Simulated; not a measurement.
# Self-trapping of an added hole in CaF2 (Fm-3m), part 2 of 2

Aim: find out whether an added hole stays on one F atom in CaF2 (Fm-3m) by distorting the lattice there, how its energy compares with the band edge, and how the answer depends on the level of theory. The model is a cell of 108 host atoms.

Plane-wave PAW DFT, PBE0 form with 0.35 exact exchange; relaxation of all atoms of a supercell at fixed charge in a uniform background.

So far. Step 2 (Relaxation with the hole, PBE0 (α = 0.35)): Largest moments: 0.48 μB on F53, 0.48 μB on F57 and 0.01 μB on F8. The sizes of the moments in the atoms' spheres add to about 1.0 μB, shared by 2.1 atoms in effect, 99 % of it within 3.2 Å of the largest: the carrier is localised at or next to the trial site. Step 3 (The states that it is compared with): The hole binds F53 and F57 into a pair, 2.76 Å apart without it and 1.91 Å with it.

In doubt: the hybrid run may have settled on a false gap or state (in some of the runs), so the values of those runs are not to be relied on.

## Step 4: States in the gap, PBE0 (α = 0.35)

Level of this step: plane-wave PAW DFT, PBE0 form with 0.35 exact exchange; single point of a supercell at fixed charge in a uniform background.

A single point on the relaxed atoms asks for the levels and how far each is spread.

qp1_M1_trap.hyb/input.yaml reads:

```yaml
crystal:
  checkpoint: "../qp1_M1_trap.hrelax_smeared.run"
  host: checkpoint
total_charge: 1
basis:
  ecutwfc: 420
  xc_grid: 2
hamiltonian:
  xc: { preset: pbe0, exx: 0.35 }
kpoints:
  mp_grid: { grid: [1, 1, 1] }
magnetization:
  spin_polarized: true
  initial_magnetization: 1
  spin_locking: { lock_magnetization: hard }
scf:
  occupations: { method: fermi_dirac, width: 0.01 }
  max_iter: 60
output:
  forces: true
  charged_corrections:
    epsilon: 2.29
    static_epsilon: 9.61
    defect_position: [0.416667, 0.416667, 0.5625]
  eigenvalues: true
  eigenstates: { localisation: true }
  efg: {}
checkpoint:
  read: "../qp1_M1_trap.hrelax_smeared.run"
  write: "../qp1_M1_trap.hyb.run"
  compress: false
  write_wavefunctions: true
  write_every: 100000
```

Command:

```console
$ dft run input.yaml --threads 32 --pin off --max-ram 131891MiB --backend cuda --events-out ev --progress --plain --runs-dir out
```

Numbers of over 12 decimals in the logs are rounded to 6 here.

Output:

```text
[...]
crystal.checkpoint: the structure is that of <dir>, a `relax` run, at its step 12: its result, under {"exchange":"pbe","correlation":"pbe","exx":{"coeff":0.35,"omega":null}} at a charge of 1 e; 108 atoms read, 1 with a starting moment; [...]
[...]
device memory: the entry about to start is reckoned to put 9.1 GiB on a device that reports 182.5 GiB free
GPU FFT provider: cuFFT
GPU libraries: cuBLAS 13.8.1, cuFFT 12.4.0, cuSOLVER 12.3.2
GPU matrix products: emulated (plane waves: as basis.precision tells), large ones in fixed point in workspaces of 1.00 GiB
Crystal: 108 atoms, lattice volume = 1507.000 Å³
Basis set: ecut = 420 eV, 29567 PW (Γ), exchange–correlation on 160×160×216 points (8 copies of the dense FFT grid, shifted against one another)
Bands: 540, of which v1, the nominal top of the filled ones, is band 432 counted from 1 (431 counted from 0)
Symmetry: 1 space group operations
[...]
k-points: 1
[...]
Stability of the state it starts from, as read at its close in the collinear treatment: not read, because the functional holds exact exchange (a hybrid, or Hartree-Fock), whose exchange loop this test does not read (fock_operator); its run was given moments
[...]
GPU buffer pool allocated for 691200 grid points (all kernels)
GPU transforms: local potential and band sums: pruned to the plane-wave sphere, on 80×80×108
[...]
Frozen-core exchange: fock
[...]
SCF iter   2: F=-123888.373111 eV  HF=-123888.373111 eV  |Δ(HF+E_count)|=   3.36e-9  Δρ=3.89e-7 (↑3.65e-7 ↓3.89e-7)  dr2=3.22e-9  dr2_m=9.46e-11  M=1.000 μB ∫|m|=1.149 μB sched 1.05e-12)  Hψ=2423
SCF 1 converged in 2 iterations: F = -123888.373111 eV  dr2 = 3.22e-9
  Residual-converged pass: ⟨swp⟩=2.0  Hψ=1096  notcnv=0  max |occ|·‖R‖ = 6.5e-6 eV (tolerance 6.7e-6 eV)  dr2=3.21e-9  dr2_m=9.42e-11  dr2_onsite=4.55e-10  max |Δocc| = 0.0e0
[...]
hybrid outer 1: dexx = +1.082e-10 eV, tail = 7.54e-9 eV
[...]
SCF 2 converged in 3 iterations: F = -123888.373111 eV  dr2 = 1.56e-11
[...]
this state was not tested for a lower state beside it, because the functional holds exact exchange (a hybrid, or Hartree-Fock), whose exchange loop this test does not read (fock_operator); [...]
[...]
Magnetization: 1.0000 μB (432.0000 up, 431.0000 down)
Absolute magnetization: 1.1525 μB (∫|ρ↑−ρ↓|, with the PAW one-centre terms)
[...]
Per-site moments (μB) at R_I (Å): [(-1.530526041738602e-7, 0.978147), (-9.997049243886414e-7, 0.976456), (4.185062658940846e-6, 0.975078), [... 6 left out ...]
Free energy (F): -123888.373111 eV
[...]
Internal energy: -123888.373111 eV  (E = F + TS)
E sigma→0 (E₀):  -123888.373111 eV
Fermi energy:    2.642539 (↑ 5.720078, ↓ 2.639087) eV
[...]
--- Forces (eV/Å), atoms counted from 1 ---
  atom   1  Ca    -0.00031709    -0.00011944     0.00035249
  atom   2  F      0.00157263     0.00157843    -0.00313435
  [... 4 atoms left out ...]
  [... 102 more lines of this table ...]
  max |Σ_I F_I| component: 1.10e-5 eV/Å
--- PAW observables at the nuclei: V_zz in 10²¹ V/m², potentials from the cell's mean, atoms counted from 1 ---
  [...]
--- Charged-cell corrections in eV (Makov–Payne, q = +1.000 e, ε = 2.290 of the electrons, 9.610 with the ions) ---
[...]
E_corr1          = +0.779449  (monopole, q²α_M/2εL)
  F Makov-Payne    = n/a  (the rows are of the electrons' constant alone; dft place-levels tells what screens the charge)
[...]
--- Band table (eV) ---
[...]
```

It took 18 s on 1 × NVIDIA GB200 with 32 threads of Arm Neoverse V2, shared host; peak memory 3 GiB.

From eigenstates.tsv, first k-point; energies on the run's zero. The participation number counts the atoms that a state is spread over, of 108; bands count from 0.

| spin | band | energy (eV) | occupation | participation | largest share on | share |
| --- | --- | --- | --- | --- | --- | --- |
| down | 425 | 0.060 | 1.00 | 45.6 | F27 | 0.05 |
| down | 426 | 0.064 | 1.00 | 27.0 | F59 | 0.09 |
| down | 427 | 0.073 | 1.00 | 26.9 | F59 | 0.08 |
| down | 428 | 0.097 | 1.00 | 41.0 | F36 | 0.04 |
| down | 429 | 0.100 | 1.00 | 34.1 | F59 | 0.06 |
| down | 430 | 0.100 | 1.00 | 42.6 | F35 | 0.05 |
| down | 431 | 5.168 | 0.00 | 2.2 | F53 | 0.47 |
| down | 432 | 11.336 | 0.00 | 102.9 | F102 | 0.01 |
| down | 433 | 12.677 | 0.00 | 87.3 | F8 | 0.02 |
| down | 434 | 12.694 | 0.00 | 89.5 | F17 | 0.02 |
| down | 435 | 12.809 | 0.00 | 43.3 | Ca7 | 0.08 |
| up | 426 | 0.061 | 1.00 | 47.3 | F27 | 0.05 |
| up | 427 | 0.064 | 1.00 | 26.9 | F59 | 0.09 |
| up | 428 | 0.073 | 1.00 | 26.9 | F59 | 0.08 |
| up | 429 | 0.097 | 1.00 | 40.9 | F36 | 0.04 |
| up | 430 | 0.100 | 1.00 | 39.9 | F75 | 0.06 |
| up | 431 | 0.100 | 1.00 | 32.8 | F27 | 0.06 |
| up | 432 | 11.330 | 0.00 | 102.6 | F102 | 0.01 |
| up | 433 | 12.659 | 0.00 | 85.1 | F8 | 0.03 |
| up | 434 | 12.685 | 0.00 | 89.1 | F53 | 0.02 |
| up | 435 | 12.809 | 0.00 | 43.4 | Ca7 | 0.08 |
| up | 436 | 12.856 | 0.00 | 62.3 | Ca55 | 0.05 |

Under PBE0 form with 0.35 exact exchange at the zone centre alone, the highest filled state is spin up, spread over 33 of 108 atoms, and the lowest empty one, 5.07 eV above it, is spin down, spread over 2 of 108 atoms.

The largest moments in the atoms' spheres: F57 0.48, F53 0.48, F8 0.01, F102 0.01, Ca91 0.00, Ca67 0.00 μB.

Contact couplings A = (2/3) μ0 ge μB gN μN ρs / (2S h), for each element's most abundant magnetic isotope:

| atom | isotope | distance from the centre (Å) | contact spin density (e/Å³) | A (MHz) |
| --- | --- | --- | --- | --- |
| F57 | 19F | 0.42 | 1.01 | 630.4 |
| F53 | 19F | 2.33 | 1.01 | 630.1 |
| F8 | 19F | 2.49 | 0.0197 | 12.3 |
| F102 | 19F | 5.25 | 0.0195 | 12.2 |
| Ca91 | 43Ca | 2.58 | -0.0654 | 2.9 |
| Ca67 | 43Ca | 2.58 | -0.0654 | 2.9 |
| F17 | 19F | 2.71 | -0.00267 | -1.7 |
| F41 | 19F | 2.71 | -0.00266 | -1.7 |
| F93 | 19F | 3.88 | -0.00264 | -1.6 |
| F69 | 19F | 3.88 | -0.00264 | -1.6 |

Uncorrected and at zero smearing, the relaxed cell lies 1.60 eV below the carrier in the undistorted cell.

This is not yet the binding energy: the image correction is missing, and with exact exchange at one k-point the spread carrier of the reference is itself shifted by a finite-cell term.

## Step 5: Placing the level against the band edges

A charged cell interacts with its images and has another zero of potential than the host, so place-levels corrects and aligns it with a run of the defect-free crystal.

levels.hyb.yaml reads:

```yaml
host:
  run: host.hyb.run
states: [qp1_M1_trap.hyb.run, q0_ideal.hyb.run]
geometry_from:
  qp1_M1_trap.hyb.run: qp1_M1_trap.hrelax_smeared.run
  q0_ideal.hyb.run: q0_ideal.hrelax.run
  host.hyb.run: host.hrelax.run
chemical_potentials: {}
```

Command:

```console
$ dft place-levels levels.hyb.yaml -- --threads 32 --pin off --max-ram 131891MiB
```

Output:

```text
(+1/0) 1.574 eV above the valence edge, 9.548 eV under the conduction edge
formation energy of charge +1: -1.574 eV with the Fermi level at the valence edge
formation energy of charge 0: -0.000 eV with the Fermi level at the valence edge
  edges by {"exchange":"pbe","correlation":"pbe","exx":{"coeff":0.35,"omega":null}}, gap 11.122 eV; the host is sampled to repeats of 11.69 Å
  the defect's cells are sampled to repeats of 11.69 Å, like sampling
  charge +1: -123888.1900 eV with its correction of +0.183 eV, at epsilon 9.61, aligned at sites: -0.0027 eV, mean over 59 atomic sites at or beyond 5.85 Å from the defect at [0.4167, 0.4167, 0.5625], with +0.000329 for the charge's moments and without [...]
  charge +1: by its spins about the atoms it stands at 0.500 0.500 0.500, with an rms radius of about 1.6 Å (0.9 0.9 0.9 Å across the planes of the cell's vectors)
  charge 0: +0.000 eV for its dipole among its images, +0.000 omitted
  of the host: a hybrid's levels can ripple along a path where its exchange mesh is coarse, and an extremum then takes the crest, of which none of its warnings tells: converge the edges in the exchange mesh (kpoints.mp_grid)
  of states[0] (qp1_M1_trap.hyb.run): its only k-point is the zone centre, where a defect's energies can be off by tenths of an eV or more: see "From the zone centre to a mesh" in the quickstart; [...]
  of states[1] (q0_ideal.hyb.run): its only k-point is the zone centre, where a defect's energies can be off by tenths of an eV or more: see "From the zone centre to a mesh" in the quickstart
```

It took 0.18 s on 32 threads.

Counted from the neutral cell, this state lies 1.57 eV below a free hole at the valence top.

## Step 6: Koopmans check

With the atoms held, the hole is filled again. If the energy is linear in the filling of the trapped state, its one-particle level equals the difference of the two total energies; the miss tells whether the cure for self-interaction is too weak or too strong.

vertical.hyb.yaml reads:

```yaml
host:
  run: host.hyb.run
states: [qp1_M1_trap.hyb.run, q0_ideal.hyb.run]
geometry_from:
  qp1_M1_trap.hyb.run: qp1_M1_trap.hrelax_smeared.run
  q0_ideal.hyb.run: q0_ideal.hrelax.run
  host.hyb.run: host.hrelax.run
  qp1_M1_trap.hyb.at_q0.run: qp1_M1_trap.hrelax_smeared.run
chemical_potentials: {}
epsilon: 2.29
static_epsilon: 9.61
vertical:
  - { from: qp1_M1_trap.hyb.run, to: qp1_M1_trap.hyb.at_q0.run, alignment: { sites: { defect_position: [0.416667, 0.416667, 0.5625] } } }
```

Command:

```console
$ dft place-levels vertical.hyb.yaml -- --threads 32 --pin off --max-ram 131891MiB
```

Output:

```text
[...]
(+1/0) 1.574 eV above the valence edge, 9.548 eV under the conduction edge
formation energy of charge +1: -1.574 eV with the Fermi level at the valence edge
formation energy of charge 0: -0.000 eV with the Fermi level at the valence edge
vertical +1 to 0: -6.007 eV against the conduction edge, +5.114 eV against the valence edge
  from vertical[0].from (qp1_M1_trap.hyb.run) to vertical[0].to (qp1_M1_trap.hyb.at_q0.run): correction +0.411 eV (with +0.000 eV of the moments' energy among images, +0.011 omitted), at epsilon 2.29, the first's at 9.61; [...]
  one-particle level at charge +1: +4.580 eV over the valence edge, correction -0.369 eV
  of that level: its mesh has one k-point along a cell vector, or a list of points, so that it can be tenths of an eV off: output.eigenstates.nscf_kmesh removes part of the error, and two divisions an axis in kpoints.mp_grid remove most of it
  one-particle level at charge 0: +5.543 eV over the valence edge, correction +1.190 eV
[...]
the defect's cells are sampled to repeats of 11.69 Å, like sampling
[...]
charge +1: by its potential at epsilon 2.29 it stands at 0.500 0.500 0.500, with an rms radius of about 0.2 Å (0.1 0.1 0.0 Å across the planes of the cell's vectors)
  charge 0: +0.000 eV for its dipole among its images, +0.000 omitted
[...]
of vertical[0].from (qp1_M1_trap.hyb.run): its only k-point is the zone centre, where a defect's energies can be off by tenths of an eV or more: see "From the zone centre to a mesh" in the quickstart; [...]
  of vertical[0].to (qp1_M1_trap.hyb.at_q0.run): its only k-point is the zone centre, where a defect's energies can be off by tenths of an eV or more: see "From the zone centre to a mesh" in the quickstart; [...]
```

Run time: 0.33 s. Hardware: 32 threads.

For the trial state:

```csv
vertical level from total energies (eV),its correction (eV),one-particle level at charge +1 (eV),at charge 0 (eV)
5.11,0.41,4.58,5.54
```

All above the valence top and corrected for the images. The level at charge +1 misses the vertical level by 0.53 eV, less than the image corrections that enter it (-0.37 eV on the one-particle level, 0.41 eV on the vertical one), so the test is rough.

## Step 7: Relaxing again with PBE

The relaxed structure is now handed to a plain semilocal functional and relaxed again, to see what is left without exact exchange or U. The start is the structure of PBE0 (α = 0.35).

qp1_M1_trap.semirelax/input.yaml reads:

```yaml
crystal:
  checkpoint: "../qp1_M1_trap.hrelax_smeared.run"
  host: checkpoint
total_charge: 1
basis:
  ecutwfc: 420
  xc_grid: 2
hamiltonian:
  xc: pbe
kpoints:
  mp_grid: { grid: [1, 1, 1] }
magnetization:
  spin_polarized: true
  initial_magnetization: 1
  spin_locking: { lock_magnetization: hard }
scf:
  occupations: { method: fermi_dirac, width: 0.01 }
  max_iter: 60
output:
  forces: true
  charged_corrections:
    epsilon: 2.29
    static_epsilon: 9.61
    defect_position: [0.416667, 0.416667, 0.5625]
relax:
  f_tol: 0.02
  max_steps: 60
  escape_saddle: false
checkpoint:
  read: "../qp1_M1_trap.hrelax_smeared.run"
  write: "../qp1_M1_trap.semirelax.run"
  compress: false
  write_wavefunctions: true
  write_every: 100000
```

Command:

```console
$ dft run input.yaml --threads 32 --pin off --max-ram 131891MiB --backend cuda --events-out ev --progress --plain --runs-dir out
```

It took 8.5 s on 1 × NVIDIA GB200 with 32 threads; peak memory 2.3 GiB.

The relaxation took 7 steps and gained 0.45 eV.

From the single point at the end of this step. The sizes of the moments in the atoms' spheres add to about 1.0 μB, shared by more than 30 atoms in effect: the carrier has spread out.

No level is given here: the program refused to align this charged cell with the host.

## Step 8: All levels of theory side by side

| level of theory | atoms | gap (eV) | atoms that share the moment | localised | energy against the free hole (eV) | Koopmans miss (eV) | time for the trial state |
| --- | --- | --- | --- | --- | --- | --- | --- |
| PBE0 (α = 0.35) † | relaxed | 11.12 | 2.1 | yes | -1.57 | -0.53 | 2.9 min |
| PBE | relaxed | - | more than 30 | no | - | - | 13 s |

† Here the hybrid relaxation or its single point carries a warning about the state that it reached (a narrow gap in its semilocal warm-up or between frontier levels), so a lower state with the carrier may exist.

## Step 9: Summary of results

* carrier localised (PBE): no
* state found, lowest state in doubt (PBE0 (α = 0.35)): localised

With PBE0 (α = 0.35) the hole is localised, shared by F53 and F57, and lies 1.57 eV below the free carrier: a stable small polaron at this level. The hybrid relaxation or its single point carries a warning about the state that it reached (a narrow gap in its semilocal warm-up or between frontier levels), so a lower state with the carrier may exist; the numbers describe the state found. The hole binds F53 and F57 into a pair, 2.76 Å apart without it and 1.91 Å with it (PBE0 (α = 0.35)). The answer hangs on the method: localised after relaxing with PBE0 (α = 0.35), spread with PBE. Semilocal functionals favour spread carriers, so their answer alone decides nothing. The Koopmans misses (0.53 eV with PBE0 (α = 0.35)) allow no firm verdict on self-interaction, since a miss is smaller than the correction that enters it. A relaxation step took 13 s with PBE0 (α = 0.35) and 1.2 s with PBE. The point with the carrier in the undistorted cell ran without the search for lower states. One trial site was relaxed, so another site or form can lie lower. Limits: sampling at the zone centre alone can move energies of charged and open-shell states by tenths of an eV or more in cells of this size.

[Logs are printed without paths, hosts, clocks, repeated set-up lines and the standing remarks that a program may print on its own settings, such as how far it seeks lower states.]

[Hosts, paths, dates, database ids (printed as entryN), source tags and the programs' standing remarks are cut or masked in the printed files.]

[For some hosts the program warned that the k-mesh of the response run may be too coarse for force constants and the static dielectric constant; such warnings are not shown here.]
